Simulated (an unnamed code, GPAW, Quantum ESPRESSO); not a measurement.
# Monolayer T-TaS2: surface electronic structure, part 6 of 9

Aim: the bands that angle-resolved photoemission would see on monolayer T-TaS2, and the vacuum level. The plain 1×1 cell leaves out the charge-density wave that the real sheet forms. Spin–orbit coupling is left out of the bands unless a step names it.

unnamed code, Quantum ESPRESSO 7.5 and GPAW 26.7.0; DFT, LDA, plane-wave PAW, default files, scalar-relativistic (the session's first sound run).

So far, work function, upper face (eV): step 3 (relaxing the atoms, LDA) 5.10; step 4 (bands by layer, LDA) 5.24; step 6 (Quantum ESPRESSO: planar potential) 5.24.

**8. Quantum ESPRESSO: bands**

Level of this step: DFT, LDA, plane waves, ultrasoft GBRV pseudopotentials, scalar-relativistic (Quantum ESPRESSO).

The bands are solved at chosen points on the fixed potential, and their plane-wave coefficients give each state's share by layer.

Contents of bands.in:

```
&control
  calculation = 'bands'
  prefix = 'pes'
  outdir = './tmp'
  pseudo_dir = './pp'
  verbosity = 'high'
/
&system
  ibrav = 0
  nat = 3
  ntyp = 2
  ecutwfc = 40.0
  ecutrho = 200.0
  occupations = 'smearing'
  nbnd = 21
  smearing = 'fd'
  degauss = 0.00147
  nspin = 2
  starting_magnetization(2) = -0.046
/
&electrons
  conv_thr = 1.8e-08
  mixing_beta = 0.3
  electron_maxstep = 120
  mixing_mode = 'local-TF'
  diago_full_acc = .true.
/
ATOMIC_SPECIES
S 32.0600 s_lda_v1.4.uspp.F.UPF
Ta 180.9479 ta_lda_v1.uspp.F.UPF
CELL_PARAMETERS angstrom
 3.283679983 -0.000000000 -0.000000000
 -1.641839992 2.843750284 0.000000000
 -0.000000000 -0.000000000 18.048333333
ATOMIC_POSITIONS crystal
S 0.333333333 0.666666667 0.584482302
Ta 0.666666667 0.333333333 0.500000000
S -0.000000000 -0.000000000 0.415517698
K_POINTS crystal
48
 0.33333333 0.33333333 0.00000000 1
 0.31666667 0.31666667 0.00000000 1
 0.30000000 0.30000000 0.00000000 1
 0.28333333 0.28333333 0.00000000 1
 0.26666667 0.26666667 0.00000000 1
 0.25000000 0.25000000 0.00000000 1
 ! [... 40 more points ...]
 0.36666667 0.26666667 0.00000000 1
 0.35000000 0.30000000 0.00000000 1
```

On the command line:

```console
$ OMP_NUM_THREADS=1 mpirun -n 4 pw.x -nk 4 -in bands.in > bands.out
```

The program printed:

```text
[banner, memory and clock lines left out]
Program PWSCF v.7.5 starts

          URL

     Atomic positions and unit cell read from directory:
     ./tmp/pes.save/

     Message from routine setup:
     using ibrav=0 with symmetry is DISCOURAGED, use correct ibrav instead

     G-vector sticks info

     bravais-lattice index     =            0
     lattice parameter (alat)  =       6.2053  a.u.
     unit-cell volume          =    1137.3287 (a.u.)^3
     number of atoms/cell      =            3
     number of atomic types    =            2
     number of electrons       =        25.00
     number of Kohn-Sham states=           21
     kinetic-energy cutoff     =      40.0000  Ry
     charge density cutoff     =     200.0000  Ry
     Exchange-correlation= SLA  PZ   NOGX NOGC
                           (   1   1   0   0   0   0   0)

     celldm(1)=   6.205256  celldm(2)=   0.000000  celldm(3)=   0.000000
     celldm(4)=   0.000000  celldm(5)=   0.000000  celldm(6)=   0.000000

     crystal axes: (cart. coord. in units of alat)
               a(1) = (   1.000000  -0.000000  -0.000000 )
               a(2) = (  -0.500000   0.866025   0.000000 )
               a(3) = (  -0.000000  -0.000000   5.496374 )

     reciprocal axes: (cart. coord. in units 2 pi/alat)
               b(1) = (  1.000000  0.577350  0.000000 )
               b(2) = (  0.000000  1.154701  0.000000 )
               b(3) = (  0.000000  0.000000  0.181938 )

     PseudoPot. # 1 for S  read from file:
     ./pp/s_lda_v1.4.uspp.F.UPF
     Pseudo is Ultrasoft + core correction, Zval =  6.0
     Generated by new atomic code, or converted to UPF format
     Using radial grid of  907 points,  6 beta functions with:
                l(1) =   0
                l(2) =   0
                l(3) =   1
                l(4) =   1
                l(5) =   2
                l(6) =   2
     Q(r) pseudized with  8 coefficients,  rinner =    1.300   1.300   1.300
                                                       1.300   1.300

     PseudoPot. # 2 for Ta read from file:
     ./pp/ta_lda_v1.uspp.F.UPF
     Pseudo is Ultrasoft + core correction, Zval = 13.0
     Generated by new atomic code, or converted to UPF format
     Using radial grid of  921 points,  7 beta functions with:
                l(1) =   0
                l(2) =   0
                l(3) =   1
                l(4) =   1
                l(5) =   2
                l(6) =   2
                l(7) =   3
     Q(r) pseudized with  6 coefficients,  rinner =    1.300   1.300   1.300
                                                       1.300   1.300   1.300
                                                       1.300

     atomic species   valence    mass     pseudopotential
     S                 6.00    32.06000     S ( 1.00)
     Ta               13.00   180.94790     Ta( 1.00)

     Starting magnetic structure
     atomic species   magnetization
     S               0.000
     Ta             -0.046

     12 Sym. Ops., with inversion, found ( 6 have fractional translation)

                                    s                        frac. trans.

      isym =  1     identity

 cryst.   s( 1) = (     1          0          0      )
                  (     0          1          0      )
                  (     0          0          1      )

 cart.    s( 1) = (  1.0000000 -0.0000000  0.0000000 )
                  (  0.0000000  1.0000000  0.0000000 )
                  (  0.0000000  0.0000000  1.0000000 )

      isym =  2     180 deg rotation - cart. axis [1,0,0]

 cryst.   s( 2) = (     1          0          0      )    f =( -0.3333333 )
                  (    -1         -1          0      )       (  0.3333333 )
                  (     0          0         -1      )       (  0.0000000 )

 cart.    s( 2) = (  1.0000000  0.0000000  0.0000000 )    f =( -0.5000000 )
                  (  0.0000000 -1.0000000  0.0000000 )       (  0.2886751 )
                  (  0.0000000  0.0000000 -1.0000000 )       (  0.0000000 )

      isym =  3     120 deg rotation - cryst. axis [0,0,1]

 cryst.   s( 3) = (     0          1          0      )
                  (    -1         -1          0      )
                  (     0          0          1      )

 cart.    s( 3) = ( -0.5000000 -0.8660254  0.0000000 )
                  (  0.8660254 -0.5000000  0.0000000 )
                  (  0.0000000  0.0000000  1.0000000 )

      isym =  4     120 deg rotation - cryst. axis [0,0,-1]

 cryst.   s( 4) = (    -1         -1          0      )
                  (     1          0          0      )
                  (     0          0          1      )

 cart.    s( 4) = ( -0.5000000  0.8660254  0.0000000 )
                  ( -0.8660254 -0.5000000  0.0000000 )
                  (  0.0000000  0.0000000  1.0000000 )

      isym =  5     180 deg rotation - cryst. axis [0,1,0]

 cryst.   s( 5) = (    -1         -1          0      )    f =( -0.3333333 )
                  (     0          1          0      )       (  0.3333333 )
                  (     0          0         -1      )       (  0.0000000 )

 cart.    s( 5) = ( -0.5000000 -0.8660254  0.0000000 )    f =( -0.5000000 )
                  ( -0.8660254  0.5000000  0.0000000 )       (  0.2886751 )
                  (  0.0000000  0.0000000 -1.0000000 )       (  0.0000000 )

      isym =  6     180 deg rotation - cryst. axis [1,1,0]

 cryst.   s( 6) = (     0          1          0      )    f =( -0.3333333 )
                  (     1          0          0      )       (  0.3333333 )
                  (     0          0         -1      )       (  0.0000000 )

 cart.    s( 6) = ( -0.5000000  0.8660254  0.0000000 )    f =( -0.5000000 )
                  (  0.8660254  0.5000000  0.0000000 )       (  0.2886751 )
                  (  0.0000000  0.0000000 -1.0000000 )       (  0.0000000 )

      isym =  7     inversion

 cryst.   s( 7) = (    -1          0          0      )    f =( -0.3333333 )
                  (     0         -1          0      )       (  0.3333333 )
                  (     0          0         -1      )       (  0.0000000 )

 cart.    s( 7) = ( -1.0000000  0.0000000  0.0000000 )    f =( -0.5000000 )
                  (  0.0000000 -1.0000000  0.0000000 )       (  0.2886751 )
                  (  0.0000000  0.0000000 -1.0000000 )       (  0.0000000 )

      isym =  8     inv. 180 deg rotation - cart. axis [1,0,0]

 cryst.   s( 8) = (    -1          0          0      )
                  (     1          1          0      )
                  (     0          0          1      )

 cart.    s( 8) = ( -1.0000000 -0.0000000  0.0000000 )
                  (  0.0000000  1.0000000  0.0000000 )
                  (  0.0000000  0.0000000  1.0000000 )

[...]
k(   44) = (   0.4166667   0.1666667   0.0000000), wk =   0.0208333
        k(   45) = (   0.4000000   0.2000000   0.0000000), wk =   0.0208333
        k(   46) = (   0.3833333   0.2333333   0.0000000), wk =   0.0208333
        k(   47) = (   0.3666667   0.2666667   0.0000000), wk =   0.0208333
        k(   48) = (   0.3500000   0.3000000   0.0000000), wk =   0.0208333

     Dense  grid:    54117 G-vectors     FFT dimensions: (  27,  27, 160)

     Smooth grid:    38945 G-vectors     FFT dimensions: (  27,  27, 144)

     Generating pointlists ...
     new r_m :   0.3056 (alat units)  1.8965 (a.u.) for type    1
     new r_m :   0.3056 (alat units)  1.8965 (a.u.) for type    2

     The potential is recalculated from file :
     ./tmp/pes.save/charge-density

     negative rho (up, down):  4.858E-02 4.858E-02
     Starting wfcs are   21 randomized atomic wfcs

     Band Structure Calculation
     Davidson diagonalization with overlap

     Computing kpt #:     1  of    24 on this pool

     Computing kpt #:     2  of    24 on this pool

     Computing kpt #:     3  of    24 on this pool

     Computing kpt #:     4  of    24 on this pool

     Computing kpt #:     5  of    24 on this pool

     Computing kpt #:     6  of    24 on this pool

     Computing kpt #:     7  of    24 on this pool

     Computing kpt #:     8  of    24 on this pool

     Computing kpt #:     9  of    24 on this pool

     Computing kpt #:    10  of    24 on this pool

     Computing kpt #:    11  of    24 on this pool

     Computing kpt #:    12  of    24 on this pool

     Computing kpt #:    13  of    24 on this pool

     Computing kpt #:    14  of    24 on this pool

     Computing kpt #:    15  of    24 on this pool

     Computing kpt #:    16  of    24 on this pool

     Computing kpt #:    17  of    24 on this pool

     Computing kpt #:    18  of    24 on this pool

     Computing kpt #:    19  of    24 on this pool

     Computing kpt #:    20  of    24 on this pool

     Computing kpt #:    21  of    24 on this pool

     Computing kpt #:    22  of    24 on this pool

     Computing kpt #:    23  of    24 on this pool

     Computing kpt #:    24  of    24 on this pool

     ethr =  7.20E-11,  avg # of iterations = 63.1

     End of band structure calculation

 ------ SPIN UP ------------

          k = 0.3333 0.5774 0.0000 (  4830 PWs)   bands (ev):

   -68.5734 -35.2643 -35.2643 -35.0099 -12.7145 -12.7145  -5.5636  -5.4232
    -5.4232  -3.6055  -3.6055  -3.4710   1.6081   1.7271   1.7271   4.6340
     4.6340   6.4669   8.4111   8.7666   8.7666

          k = 0.3167 0.5485 0.0000 (  4834 PWs)   bands (ev):

   -68.5734 -35.2816 -35.2450 -35.0102 -12.7621 -12.6801  -5.7242  -5.4233
    -5.2234  -3.7149  -3.5759  -3.3933   1.4567   1.5788   2.0508   4.3562
     4.9119   6.4813   8.2155   8.5835   9.0396

          k = 0.3000 0.5196 0.0000 (  4842 PWs)   bands (ev):

   -68.5737 -35.2950 -35.2255 -35.0113 -12.8102 -12.6749  -5.8764  -5.4124
    -4.9649  -3.8362  -3.5864  -3.2664   1.2993   1.4430   2.4076   4.0822
     5.1922   6.5156   7.9363   8.3027   9.2761

          k = 0.2833 0.4907 0.0000 (  4836 PWs)   bands (ev):

   -68.5741 -35.3038 -35.2056 -35.0130 -12.8578 -12.7038  -5.9619  -5.3967
    -4.7044  -3.9267  -3.6417  -3.1215   1.1648   1.3202   2.7386   3.8401
     5.4475   6.5626   7.6785   7.9901   9.0147

          k = 0.2667 0.4619 0.0000 (  4842 PWs)   bands (ev):

   -68.5747 -35.3077 -35.1860 -35.0156 -12.9040 -12.7689  -5.9752  -5.3829
    -4.4519  -3.9723  -3.7398  -2.9629   1.0442   1.2097   2.9983   3.6592
     5.6357   6.6223   7.4789   7.7072   8.6039

          k = 0.2500 0.4330 0.0000 (  4842 PWs)   bands (ev):

   -68.5756 -35.3062 -35.1666 -35.0189 -12.9480 -12.8694  -5.9162  -5.3754
    -4.2272  -3.9649  -3.8620  -2.7932   0.9255   1.1110   3.1307   3.5671
     5.7024   6.6960   7.3719   7.4946   8.2442

          k = 0.2333 0.4041 0.0000 (  4844 PWs)   bands (ev):

   -68.5766 -35.2993 -35.1479 -35.0231 -13.0014 -12.9896  -5.7889  -5.3734
    -4.1591  -3.9025  -3.8781  -2.6158   0.8002   1.0241   3.1448   3.5277
     5.6193   6.7714   7.3447   7.3467   7.9760

          k = 0.2167 0.3753 0.0000 (  4856 PWs)   bands (ev):

   -68.5778 -35.2874 -35.1299 -35.0280 -13.1591 -13.0283  -5.6005  -5.3713
    -4.3193  -3.7891  -3.7137  -2.4357   0.6685   0.9501   3.1085   3.4679
     5.4176   6.7907   7.2207   7.3060   7.8037

          k = 0.2000 0.3464 0.0000 (  4864 PWs)   bands (ev):

[...]
5.1484   6.6512   7.1516   7.2038   7.5933

          k = 0.1833 0.3175 0.0000 (  4866 PWs)   bands (ev):

[...]
4.8490   6.4017   6.8975   7.2747   7.3524

          k = 0.1667 0.2887 0.0000 (  4866 PWs)   bands (ev):

[...]
4.5436   6.1314   6.6038   7.0531   7.4443

          k = 0.1500 0.2598 0.0000 (  4854 PWs)   bands (ev):

[...]
4.2523   5.8696   6.3075   6.7973   7.5944

          k = 0.1333 0.2309 0.0000 (  4856 PWs)   bands (ev):

[...]
3.9959   5.6255   6.0256   6.5560   7.7206

          k = 0.1167 0.2021 0.0000 (  4841 PWs)   bands (ev):

[...]
3.8522   5.4026   5.7660   6.3304   7.5665

          k = 0.1000 0.1732 0.0000 (  4849 PWs)   bands (ev):

[...]
3.9637   5.2017   5.5321   6.1193   7.2432

          k = 0.0833 0.1443 0.0000 (  4849 PWs)   bands (ev):

[...]
4.0647   5.0227   5.3260   5.9215   6.9067

[...]
------ SPIN DOWN ----------

[...]
k = 0.4667 0.3464 0.0000 (  4874 PWs)   bands (ev):

[...]
4.8121   5.2355   6.6870   7.4474   8.5002

          k = 0.4500 0.3753 0.0000 (  4880 PWs)   bands (ev):

[...]
4.9186   5.5431   6.7831   7.8142   8.5953

          k = 0.4333 0.4041 0.0000 (  4876 PWs)   bands (ev):

[...]
5.0308   5.9159   6.8794   8.2347   8.4165

          k = 0.4167 0.4330 0.0000 (  4866 PWs)   bands (ev):

[...]
5.1245   6.3326   6.9123   8.3255   8.6577

          k = 0.4000 0.4619 0.0000 (  4852 PWs)   bands (ev):

   -68.5742 -35.3312 -35.1755 -35.0134 -13.0082 -12.5507  -6.4030  -5.2588
    -4.3476  -3.8541  -3.7443  -2.9434   0.3891   2.3409   2.5923   3.9687
     5.1773   6.7772   6.8354   8.3862   8.9516

          k = 0.3833 0.4907 0.0000 (  4854 PWs)   bands (ev):

   -68.5739 -35.3166 -35.1986 -35.0122 -12.9252 -12.5858  -6.2037  -5.3240
    -4.5907  -3.7992  -3.7907  -3.0701   0.6863   2.2032   2.3496   4.0250
     5.1658   6.6925   7.2362   8.5489   9.0953

          k = 0.3667 0.5196 0.0000 (  4850 PWs)   bands (ev):

   -68.5736 -35.3004 -35.2219 -35.0111 -12.8442 -12.6254  -5.9847  -5.3745
    -4.9074  -3.7366  -3.7287  -3.2175   0.9991   2.0472   2.1055   4.1693
     5.0688   6.5625   7.6965   8.7172   9.0745

          k = 0.3500 0.5485 0.0000 (  4838 PWs)   bands (ev):

   -68.5734 -35.2828 -35.2442 -35.0102 -12.7716 -12.6686  -5.7520  -5.4077
    -5.2127  -3.6647  -3.6479  -3.3710   1.3281   1.8731   1.8851   4.3796
     4.8834   6.4877   8.1361   8.8083   8.8900

     XML data file, pseudopotentials, collected wavefunctions

```

A(k,E), total, spin up over k along the path and E. Zero: Fermi level.

Ten even steps from '_' (0.05 eV⁻¹) to '@' (3.52 eV⁻¹), each cell a mean:
```
==::________::::..::==%%@@%%++--------++--::::--==--....::==
__::--::....::++**++==--::--==--::----..____........::::..__
____::==++==::........______..::::::______..--------..______
__..::....::::________________________..--++------====--..__
--::________..--..________________..--++==..______..::==++--
##++::..______..--::__________..==++--..________________::##
..--++++==--------====......==++--..__________________..::..
______..--====----==**%%##%%++::..__________________..::____
____________......::::==**==------..______________..::______
____________________..++**++::....::--::....____::::________
________________..::==::..::==--......::::------::__________
__________..::--====--______::==++++==----------::__________
______..::::..::==++--::..::--==::::--==::....::--::..______
..::--::....--++--......::::....::......::--------++==--::..
%%##==--==**==::::::::::----::::====----::::::....::====**%%
::--++%%**::..--::::--++==++==::..--::::--++========++++==::
..::--::::====::::--::______..--::::====::::--====--::--::..
**++----==****++::..____________::--==--------::::------++**
++========::..::--..__________..--------..____________..==++
__......__________::::::::::--::..______::::________..--..__
________________________..________________..--::::::::______
____________________________________________________________
```
Columns: k along the path (Å⁻¹) from 0 to 3.02; rows upwards: E (eV) from -7.7 to 4.59.

Peaks of A(k,E) at the labelled points: for each region the eleven nearest the zero at most, each over 6 % of that point's highest, and the highest may be left out; weight and spread sum the levels within three half widths or 0.3 eV, so near peaks share levels. Peaks of the spectral function, the first 40 of 54 rows:

```
point  weight on  E (eV)  A (1/eV)  weight near the peak  rms spread of levels (eV)
    K      total    -5.5     8.784                     6                      0.066
    K      total   -3.62     8.844                     6                      0.063
    K      total    1.66     8.928                     6                      0.056
    K      total     4.6     6.411                     4                          0
    K        top    -5.5     2.278                 1.566                      0.068
    K        top    -3.6     2.645                  1.82                      0.066
    K        top    1.68     1.187                 0.762                      0.039
    K        top     4.6     1.171                 0.732                          0
    K     middle   -5.48      1.19                 0.789                       0.06
    K     middle   -3.64      1.69                 1.072                      0.035
    K     middle    1.64     4.201                 2.846                      0.058
    K     middle     4.6     2.186                 1.362                          0
    Γ      total   -6.48     3.248                     2                          0
    Γ      total   -3.86     6.538                     4                          0
    Γ      total   -2.76     3.502                     2                          0
    Γ      total   -0.54     7.136                     4                          0
    Γ      total    0.16     9.155                     6                      0.069
    Γ      total    4.28     8.466                     8                      0.211
    Γ        top   -6.48     0.761                  0.47                          0
    Γ        top   -3.86     1.003                 0.601                          0
    Γ        top   -2.76     0.978                 0.578                          0
    Γ        top   -0.54     2.351                  1.42                          0
    Γ        top    0.22     1.145                 0.692                      0.071
    Γ        top    4.28     2.444                 2.403                      0.216
    Γ     middle   -6.48     1.156                 0.716                          0
    Γ     middle   -3.86     2.241                 1.393                          0
    Γ     middle   -2.76      0.37                 0.173                          0
    Γ     middle    0.16     3.429                 2.284                      0.057
    Γ     middle    4.24     1.887                   1.3                      0.147
    M      total   -7.04     3.265                     2                          0
    M      total   -4.96     3.874                     4                      0.237
    M      total    -4.5     4.108                     6                      0.429
    M      total   -3.94     3.806                     4                      0.288
    M      total    -2.8     3.548                     2                          0
    M      total   -1.82      3.73                     4                       0.29
    M      total   -1.24      3.64                     4                       0.29
    M      total    2.78      3.61                     2                          0
    M      total    3.38     3.704                     2                          0
    M        top   -7.04     0.776                 0.473                          0
    M        top   -4.96     1.241                 1.177                      0.235
```

Levels are drawn here with a half width of 0.2 eV, so heights of A(k,E) don't compare between steps with other widths.

[end of part 6 of 9]

[Logs are printed without paths, hosts, clocks, repeated set-up lines and the standing remarks that a program may print on its own settings, such as how far it seeks lower states.]

[Hosts, paths, dates, database ids (printed as entryN), source tags and the programs' standing remarks are cut or masked in the printed files.]

[Maps of the electrostatic potential energy from the unnamed code leave out the sawtooth potential of an applied field or a dipole correction, so their vacuum need not be flat; work functions include it.]
